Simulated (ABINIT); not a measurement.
# Excitons of RbCl (Fm-3m): kernels and approximations, part 3 of 3

Wanted: excitons and ε₂ of RbCl (Fm-3m), with cost.

ABINIT 10.8.3; PBE and many-body steps on it, plane waves. Known limits of the many-body steps: not at the basis limit; no spin-orbit coupling; bindings not settled in the k mesh.

So far. Step 12 (Empty states on the mesh, 8×8×8 mesh, 22 bands): On this mesh the gap is 5.031 eV.

## 13. Denser, shifted k mesh (8×8×8)

This step: Bethe-Salpeter equation on PBE with a scissors shift, plane waves, norm-conserving pseudopotentials.

File run.abi:

```
acell 3*1.0 Angstrom
rprim 
  -0.000000000000 3.289500000000 3.289500000000
  3.289500000000 -0.000000000000 3.289500000000
  3.289500000000 3.289500000000 -0.000000000000
ntypat 2
znucl 37 17
natom 2
typat 1 2
xred 
  0.000000000000 0.000000000000 0.000000000000
  0.500000000000 0.500000000000 0.500000000000
pp_dirpath "pseudos"
pseudos "Rb.upf, Cl.upf"
ecut 25
ngkpt 8 8 8
nshiftk 1
shiftk 0.11 0.21 0.31
kptopt 3
chksymbreak 0
istwfk *1
occopt 1
irdwfk 1
optdriver 99
bs_calctype 1
mbpt_sciss 2.895 eV
bs_loband 6
nband 12
bs_exchange_term 1
bs_coulomb_term 21
bs_coupling 0
bs_algorithm 2
bs_freq_mesh 0 14 0.1 eV
zcut 0.15 eV
ecuteps 3
ecutwfn 12.5
inclvkb 2
mdf_epsinf 2.34
irdden 1
bs_haydock_niter 300
bs_haydock_tol -0.02 0
indata_prefix "in"
outdata_prefix "out"
tmpdata_prefix "tmp"
```

On the command line:

```console
$ OMP_NUM_THREADS=1 mpirun -n 4 abinit run.abi > log
```

Numbers of over 12 decimals in the logs are rounded to 6 here.

Log:

```text
.Version 10.8.3 of ABINIT. v10.8.2 released Aug 2026.

 Symmetries : space group Fm -3 m (#225); Bravais cF (face-center cubic)
[... echo of the input left out ...]
== DATASET  1 ==================================================================
-   mpi_nproc: 4, omp_nthreads: 1 (-1 if OMP is not activated)

--- !DatasetInfo
iteration_state: {dtset: 1, }
dimensions: {natom: 2, nkpt: 512, mband: 12, nsppol: 1, nspinor: 1, nspden: 1, mpw: 1027, }
cutoff_energies: {ecut:  12.5, pawecutdg:  -1.0, }
[...]
0.1000   1.7690   0.0004   1.5638   0.0001   1.6972   0.0003
   0.2000   1.7694   0.0008   1.5640   0.0003   1.6975   0.0006
[...]
0.8000   1.7772   0.0031   1.5669   0.0012   1.7033   0.0023
   0.9000   1.7794   0.0036   1.5677   0.0013   1.7049   0.0027

== END DATASET(S) ==============================================================
================================================================================

 -outvars: echo values of variables after computation  --------
           etotal      0.0000000000E+00
            nband          12
             nkpt         512
          spgroup         225
 [... the other variables as echoed above ...]

 Calculation completed.
```

Run time: 18 min. Hardware: 4 MPI ranks of Arm Neoverse V1, shared host; peak memory 3.7 GiB.

Numbers from this step:

- direct gap of the transition levels: 7.926 eV
- transitions in the window: 6144
- Coulomb term of one mesh cell: 0.5274 eV

The ε₂ has structure finer than the step of the table below, so its rows give means over 0.5 eV, whole bins alone (the curve runs from 0 to 13.9 eV). Peaks (eV: height): BSE 7.00: 4.03, 8.20: 3.79, 11.50: 2.58; no electron-hole interaction 10.80: 3.00, 12.90: 2.75; Kohn-Sham, no shift 7.90: 3.00, 10.00: 2.75.

Mean over the three Cartesian directions of q; broadening 0.15 eV; transition window only. Limits: finite bands, cutoff and mesh; no spin-orbit coupling; exciton not shown settled in the k mesh. The ε₂ by photon energy; means over each step:

```tsv
photon energy (eV)	BSE	no electron-hole interaction	Kohn-Sham, no shift
0.5	0.00146	7.2e-4	0.00192
1.0	0.00299	0.00147	0.004
1.5	0.00465	0.00226	0.00630
2.0	0.00656	0.00312	0.00902
2.5	0.00886	0.00410	0.0125
3.0	0.0118	0.00515	0.0171
3.5	0.0156	0.00643	0.0239
4.0	0.0209	0.00799	0.0353
4.5	0.0290	0.00992	0.0611
5.0	0.0423	0.0124	0.186
5.5	0.0681	0.0157	0.482
6.0	0.134	0.0204	0.733
6.5	0.479	0.0277	1.23
7.0	2.54	0.0405	1.88
7.5	1.26	0.0743	2.45
8.0	2.56	0.247	2.75
8.5	1.85	0.517	1.69
9.0	1.52	0.831	1.05
9.5	1.28	1.36	1.85
10.0	1.05	1.99	2.61
10.5	0.745	2.59	1.57
11.0	0.985	2.60	0.367
11.5	2.22	1.47	0.114
12.0	1.31	1.10	0.0621
12.5	0.705	2.10	0.0406
13.0	0.280	2.55	0.0290
13.5	0.0866	1.23	0.0219
```

## 14. Window without empty bands

run.abi: that of step 13 with these lines changed.

```diff
@@ -15,6 +15,6 @@
 ecut 25
-ngkpt 8 8 8
+ngkpt 4 4 4
 nshiftk 1
-shiftk 0.11 0.21 0.31
-kptopt 3
+shiftk 0 0 0
+kptopt 1
 chksymbreak 0
@@ -27,16 +27,13 @@
 bs_loband 6
-nband 12
+nband 8
 bs_exchange_term 1
-bs_coulomb_term 21
+bs_coulomb_term 11
 bs_coupling 0
-bs_algorithm 2
-bs_freq_mesh 0 14 0.1 eV
+bs_algorithm 1
+bs_freq_mesh 0 11 0.1 eV
 zcut 0.15 eV
-ecuteps 3
+ecuteps 4
 ecutwfn 12.5
 inclvkb 2
-mdf_epsinf 2.34
-irdden 1
-bs_haydock_niter 300
-bs_haydock_tol -0.02 0
+irdscr 1
 indata_prefix "in"
```

Log:

```text
.Version 10.8.3 of ABINIT. v10.8.2 released Aug 2026.

 Symmetries : space group Fm -3 m (#225); Bravais cF (face-center cubic)
================================================================================
 Values of the parameters that define the memory need of the present run
     intxc =       0    ionmov =       0      iscf =       7    lmnmax =       6
     lnmax =       6     mgfft =      30  mpssoang =       3    mqgrid =    3001
     natom =       2  nloc_mem =       1    nspden =       1   nspinor =       1
    nsppol =       1      nsym =      48    n1xccc =    2501    ntypat =       2
    occopt =       1   xclevel =       2
-    mband =           8        mffmem =           1         mkmem =           2
       mpw =        1036          nfft =       27000          nkpt =           8
================================================================================
  Rough estimation (10% accuracy) of disk space for files :
================================================================================

--------------------------------------------------------------------------------
------------- Echo of variables that govern the present computation ------------
--------------------------------------------------------------------------------
 -outvars: echo values of preprocessed input variables --------
            acell      1.8897261259E+00  1.8897261259E+00  1.8897261259E+00 Bohr

     bs_algorithm           1
     bs_freq_mesh      0.00000000E+00  4.04242544E-01  3.67493222E-03 Hartree
        bs_loband           6
      chksymbreak           0
             ecut      1.25000000E+01 Hartree
          ecuteps      4.00000000E+00 Hartree
          ecutwfn      1.25000000E+01 Hartree
-          fftalg         312
           irdscr           1
[...]
pspatm : epsatm=   34.45470878
         --- l  ekb(1:nproj) -->
[...]
pspatm: atomic psp has been read  and splines computed

- Cl Generated using ONCVPSP code by D. R. Hamann
- 17.00000   7.00000  171031                  znucl, zion, pspdat
12 -101130 2 -1 1028                          pspcod,pspxc,lmax,lloc,mmax
     nproj     2     2     2
  pspatm : epsatm=    9.12776517
         --- l  ekb(1:nproj) -->
[...]
1    3.821713    1.107519
             2   -2.938609   -0.805455
 pspatm: atomic psp has been read  and splines computed

   6.97319583E+02                                ecore*ucvol(ha*bohr**3)
--------------------------------------------------------------------------------

 ==== K-mesh for the wavefunctions ====
 Number of points in the irreducible wedge :     8
 Reduced coordinates and weights :

     1)     0.00000000E+00  0.00000000E+00  0.00000000E+00       0.01563
     2)     2.50000000E-01  0.00000000E+00  0.00000000E+00       0.12500
     3)     5.00000000E-01  0.00000000E+00  0.00000000E+00       0.06250
[...]
Together with 48 symmetry operations and time-reversal symmetry
 yields    64 points in the full Brillouin Zone.

 ==== Q-mesh for the screening function ====
 Number of points in the irreducible wedge :     8
 Reduced coordinates and weights :

[...]
7)     5.00000000E-01  5.00000000E-01  0.00000000E+00       0.04688
     8)    -2.50000000E-01  5.00000000E-01  2.50000000E-01       0.09375

 Together with 48 symmetry operations and time-reversal symmetry
 yields    64 points in the full Brillouin Zone.

--- !ERROR
message: |
    BSp%nbnds cannot be smaller than homo
    while BSp%nbnds = 8 and Dtset%nelect =    16.00

--- !ERROR
message: |
    BSp%nbnds cannot be smaller than homo
    while BSp%nbnds = 8 and Dtset%nelect =    16.00

--- from the log ---
BSp%nbnds cannot be smaller than homo
#9  0xffffffffffffffff in ???
#6  0x510ed3cc6573 in __libc_start_call_main
#7  0x510ed3cc6657 in __libc_start_main_impl
#8  0xafb6217a206f in ???
#9  0xffffffffffffffff in ???
    while BSp%nbnds = 8 and Dtset%nelect =    16.00
```

Elapsed: 2 s, on 4 MPI ranks; peak memory 0.06 GiB.

The run stopped with an error after 2 s.

The program's words: BSp%nbnds cannot be smaller than homo #6  0x510ed3cc6573 in __libc_start_call_main #7  0x510ed3cc6657 in __libc_start_main_impl while BSp%nbnds = 8 and Dtset%nelect =    16.00

The fault put into this input: window without empty bands.

## 15. The runs together

Times are wall times on 4 MPI ranks of Arm Neoverse V1, shared host, good to a factor of about two.

```tsv
run	mesh	transitions	broadening (eV)	direct gap (eV)	lowest state (eV)	binding (eV)	mesh cell's term (eV)	tallest peak (eV)	height	time
excitons	4×4×4	1152	0.15	7.898	6.647	1.251	1.127	7.60	3.97	48 s
triplet (no exchange term)	4×4×4	768	0.15	7.898	6.591	1.307	1.127	-	-	23 s
beyond Tamm-Dancoff	4×4×4	768	0.15	7.898	6.650	1.248	1.127	7.60	3.75	58 s
model screening	4×4×4	1152	0.15	7.898	-	-	1.055	7.80	3.87	44 s
denser, shifted k mesh (6×6×6)	6×6×6	3888	0.15	7.948	-	-	0.703	10.90	4.48	7.3 min
denser, shifted k mesh (8×8×8)	8×8×8	6144	0.15	7.926	-	-	0.527	7.00	4.03	18 min
```

## 16. What came out

- excitons: lowest state 6.647 eV (not settled in the k mesh)
- triplet (no exchange term): lowest state 6.591 eV (not settled in the k mesh)
- beyond Tamm-Dancoff: lowest state 6.650 eV (not settled in the k mesh)
- model screening: tallest peak 7.8 eV
- denser, shifted k mesh (6×6×6): tallest peak 10.9 eV
- denser, shifted k mesh (8×8×8): tallest peak 7.0 eV

**Reading.** On the 4×4×4 mesh the lowest exciton lies at 6.647 eV, 1.251 eV below the direct gap; one cell of the mesh carries a screened Coulomb term of 1.13 eV, so this binding is not shown settled. Triplet (no exchange term), against «excitons (4×4×4)»: the lowest state moves by −0.055 eV (keys changed: nband, bs_exchange_term and bs_freq_mesh). Triplets are dark. Beyond Tamm-Dancoff, against «excitons (4×4×4)»: the lowest state stays within 0.01 eV (keys changed: nband, bs_coupling and bs_freq_mesh). Model screening, against «excitons (4×4×4)»: the tallest peak goes from 7.60 eV to 7.80 eV (keys changed: bs_coulomb_term, bs_algorithm, irdscr, mdf_epsinf, irdden, bs_haydock_niter and bs_haydock_tol). Denser, shifted k mesh (6×6×6), against «model screening (4×4×4)»: the tallest peak goes from 7.80 eV to 10.90 eV (keys changed: ngkpt, shiftk, kptopt and ecuteps). Denser, shifted k mesh (8×8×8), against «denser, shifted k mesh (6×6×6)»: the tallest peak goes from 10.90 eV to 7.00 eV (keys changed: ngkpt, nband and the band window). For «beyond Tamm-Dancoff» the program prints the energy to 0.01 eV alone, so further digits and smaller shifts mean nothing. A rigid shift treats all transitions alike. In the G0W0 table the openings from the upper filled bands to the empty bands at the same k run from +2.90 to +3.47 eV (median +3.47), where the shift is +2.90 eV, so peaks stand off by such differences. Lines within a few meV of each other can be one level split by numerical noise, or distinct levels. Screening is static and electronic alone, and only transitions inside the band window count. The many-body steps are scalar-relativistic: spin-orbit coupling is not in them.

[Paths, hosts, dates, memory and timing lines, banners, echoed tables and standing remarks are left out of the program output.]

[Logs are printed without paths, hosts, clocks, repeated set-up lines and the standing remarks that a program may print on its own settings, such as how far it seeks lower states.]

[Runs of the session that timed out or met a known fault of the program may be left out.]

[Hosts, paths, dates, database ids (printed as entryN), source tags and the programs' standing remarks are cut or masked in the printed files.]

[G0W0 gaps are taken among the corrected bands and points alone; a level outside them can change the order at an edge.]

[Where the unnamed code stands beside ABINIT at settings called matched, ABINIT's density can come from a denser mesh and the files from another edition; pairs whose starting gaps differed by over 0.03 eV were left out, so agreement reads better than it is.]
